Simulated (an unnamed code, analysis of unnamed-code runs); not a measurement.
# Migration in CsBr (Pm-3m): V_Br hop (4.4 Å), charge +1, part 3 of 3

Wanted: path and barrier of a jump of Br in CsBr (Pm-3m) at charge +1. The case: V_Br hop (4.4 Å), in a cell of 32 host atoms with 1 Br taken out.

unnamed code; plane-wave PAW DFT, PBE; nudged elastic band between two relaxed defect structures at fixed charge in a uniform background.

So far, barrier forward (eV): step 4 (nudged elastic band, charge +1) 0.285.

## 5. Saddle search from image 3

A minimum-mode search from an image of the band needs no end points, and checks the top by another method.

This step: plane-wave PAW DFT, PBE; minimum-mode saddle search in a defect supercell, started from an image of the band.

qp1.saddle/input.yaml reads:

```yaml
crystal:
  lattice:
    - [0.0, 8.77293636, 8.77293636]
    - [8.77293636, 0.0, 8.77293636]
    - [8.77293636, 8.77293636, 0.0]
  atoms:
    - { symbol: Cs, position: [0.00801975, -0.00216102, -0.00278787] }
    - { symbol: Cs, position: [0.22736962, 0.25043678, 0.24977878] }
    - { symbol: Br, position: [0.12818485, 0.12186946, 0.12122258] }
    - { symbol: Cs, position: [-0.00041101, -0.00232972, 0.50238774] }
    - { symbol: Cs, position: [0.24696919, 0.24705603, 0.75846019] }
    - { symbol: Br, position: [0.12666622, 0.13044984, 0.62270941] }
    - { symbol: Br, position: [0.3797996, 0.37016282, 0.87694677] }
    - { symbol: Cs, position: [-0.00031003, 0.50315274, -0.00292048] }
    - { symbol: Cs, position: [0.24683252, 0.75912098, 0.24648437] }
    - { symbol: Br, position: [0.12673653, 0.62319042, 0.12998656] }
    - { symbol: Br, position: [0.37972014, 0.87743079, 0.36968516] }
    - { symbol: Cs, position: [-0.0094356, 0.50317203, 0.50274087] }
    - { symbol: Cs, position: [0.24679147, 0.75037571, 0.74974893] }
    - { symbol: Br, position: [0.13306113, 0.61696741, 0.61644968] }
    - { symbol: Br, position: [0.37080781, 0.87889482, 0.87837523] }
    - { symbol: Cs, position: [0.49627276, -0.00251928, -0.00294248] }
    - { symbol: Cs, position: [0.77211339, 0.25051489, 0.2496175] }
    - { symbol: Br, position: [0.49945862, 0.25039352, 0.24977982] }
    - { symbol: Br, position: [0.87104574, 0.37900247, 0.37829468] }
    - { symbol: Cs, position: [0.49925455, -0.02198735, 0.52218763] }
    - { symbol: Cs, position: [0.75233552, 0.25362449, 0.74100366] }
    - { symbol: Br, position: [0.61953909, 0.13034402, 0.62282599] }
    - { symbol: Br, position: [0.87255975, 0.37034976, 0.87675302] }
    - { symbol: Cs, position: [0.49927573, 0.52265086, -0.02251689] }
    - { symbol: Cs, position: [0.75228517, 0.74178014, 0.25313394] }
    - { symbol: Br, position: [0.61952904, 0.62342199, 0.12973241] }
    - { symbol: Br, position: [0.87259312, 0.87734902, 0.3697675] }
    - { symbol: Cs, position: [0.50295653, 0.50290911, 0.50230291] }
    - { symbol: Cs, position: [0.75214836, 0.75039859, 0.74986765] }
    - { symbol: Br, position: [0.62790368, 0.62182855, 0.6212846] }
    - { symbol: Br, position: [0.86633258, 0.88365477, 0.88319398] }
total_charge: 1
basis:
  ecutwfc: 420
  xc_grid: 2
hamiltonian:
  xc: pbe
kpoints:
  mp_grid: { grid: [1, 1, 1] }
scf:
  occupations: { method: fixed }
  max_iter: 80
output:
  forces: true
saddle:
  mode_guess:
    - [-0.0212, 0.0197, 0.0195]
    - [0.0303, -0.0015, -0.0016]
[... 3 atom lines left out ...]
    - [0.0073, -0.002, -0.0482]
    - [0.0079, 0.045, -0.0016]
[... 3 atom lines left out ...]
    - [0.0076, -0.0012, 0.0452]
[... 5 atom lines left out ...]
    - [0.0228, -0.0016, -0.0014]
    - [0.9831, -0.0016, -0.0013]
[... 1 atom line left out ...]
    - [0.0257, -0.0015, -0.0015]
[... 1 atom line left out ...]
    - [0.0052, 0.0432, -0.0021]
    - [0.0058, -0.001, -0.0474]
    - [0.0278, -0.0017, -0.0015]
[... 1 atom line left out ...]
    - [0.0059, -0.0021, 0.044]
    - [0.0052, -0.0463, -0.001]
[... 3 atom lines left out ...]
    - [0.0442, -0.0009, -0.0015]
  f_tol: 0.03
  max_steps: 40
  order_check: false
```

Launch:

```sh
> dft run input.yaml --threads 4 --pin off --max-ram 7536MiB --backend cpu --events-out ev --progress --plain --runs-dir out
```

Numbers of over 12 decimals in the logs are rounded to 6 here.

The log of the run:

```text
[...]
Warning: saddle: disabling space-group detection — the unstable mode generally breaks the start geometry's symmetry, and a symmetrised force would hide it, so no spatial operation reduces the k-mesh or symmetrises the density; [...]
[...]
saddle search: every force call converges dr2 to 1.0e-10 eV
Crystal: 31 atoms, lattice volume = 1350.408 Å³
Basis set: ecut = 420 eV, 26469 PW (Γ), exchange–correlation on 180×180×180 points (8 copies of the dense FFT grid, shifted against one another)
Bands: 155, of which v1, the nominal top of the filled ones, is band 124 counted from 1 (123 counted from 0)
Symmetry: 1 space group operations
k-points: 1
[...]
SCF iter   1: F=—  HF=-132538.554935 eV  |F-HF|=—  |Δ(HF+E_count)|=         —  Δρ=1.73e-3  dr2=8.71e-2  ethr=1.77e-3  ⟨swp⟩=7.0  Hψ=516  notcnv=0  defer=25
[...]
- { symbol: Br, position: [0.132798, 0.617139, 0.616564] }
    - { symbol: Br, position: [0.371025, 0.878900, 0.878324] }
[...]
- { symbol: Br, position: [0.499557, 0.250372, 0.249791] }
[...]
- { symbol: Cs, position: [0.499545, 0.522727, -0.022570] }
    - { symbol: Cs, position: [0.752459, 0.741380, 0.253001] }
    - { symbol: Br, position: [0.619874, 0.623547, 0.129477] }
    - { symbol: Br, position: [0.872734, 0.877198, 0.370107] }
    - { symbol: Cs, position: [0.502773, 0.503258, 0.502679] }
    - { symbol: Cs, position: [0.752821, 0.750368, 0.749809] }
    - { symbol: Br, position: [0.628084, 0.621840, 0.621262] }
    - { symbol: Br, position: [0.866338, 0.883598, 0.883023] }
  unstable mode:
  mode_guess:
    - [-0.05742629, 0.02173304, 0.02152910]
    - [-0.00491107, 0.00011513, 0.00001316]
    - [-0.03896948, 0.00072696, 0.00082893]
    - [-0.03030192, -0.00029276, 0.00011513]
    - [-0.05559080, -0.02007519, 0.02122319]
[...]
- [-0.05793614, -0.02191067, -0.02211461]
    - [-0.02948615, 0.00011513, 0.00021710]
    - [-0.03927540, 0.00011513, -0.00029276]
    - [0.00926294, 0.00072696, 0.00011513]
[key lines of the parts left out:]
SCF converged after 5 iterations
Free energy (F): -132538.515203 eV
Fermi energy:    2.482422 eV
```

Wall time 1.8 min (4 threads of Arm Neoverse V1, shared host); peak memory 1.2 GiB; 6.7 min of CPU time.

Read from the output:

```yaml
free_energy: -132538.5152 eV
barrier_forward: 0.2850 eV
barrier_of_band: 0.2853 eV
```

This gives 0.285 eV against the band's 0.285 eV: both methods end at the same energy.

## 6. Summary of results

| Quantity | Value |
| --- | --- |
| barrier forward | 0.29 eV |
| barrier backward | 0.29 eV |
| end less start | 0.00 eV |
| hop length | 3.95 Å |
| band iterations, as the log counts them | 4 |
| saddle search from image 3 | 0.28 eV |

**Reading.** The top of the band lies 0.29 eV above the start and 0.29 eV above the end, which are alike in energy and neighbours. With an assumed prefactor of 1e13 per second it gives one hop a second along this one path at about 110 K; whether such hops link up through the crystal wasn't checked. At the top Br18 stands 3.38 Å from its nearest Cs, 0.36 Å closer than at the start. No image-charge correction is applied; it largely cancels along a path if the charge stays localised alike. What this leaves open: sampling at the zone centre alone can move energies of charged and open-shell states by tenths of an eV or more in cells of this size; spin–orbit coupling, which can matter with heavy atoms, is left out.

[Logs are printed without paths, hosts, clocks, repeated set-up lines and the standing remarks that a program may print on its own settings, such as how far it seeks lower states.]

[Hosts, paths, dates, database ids (printed as entryN), source tags and the programs' standing remarks are cut or masked in the printed files.]
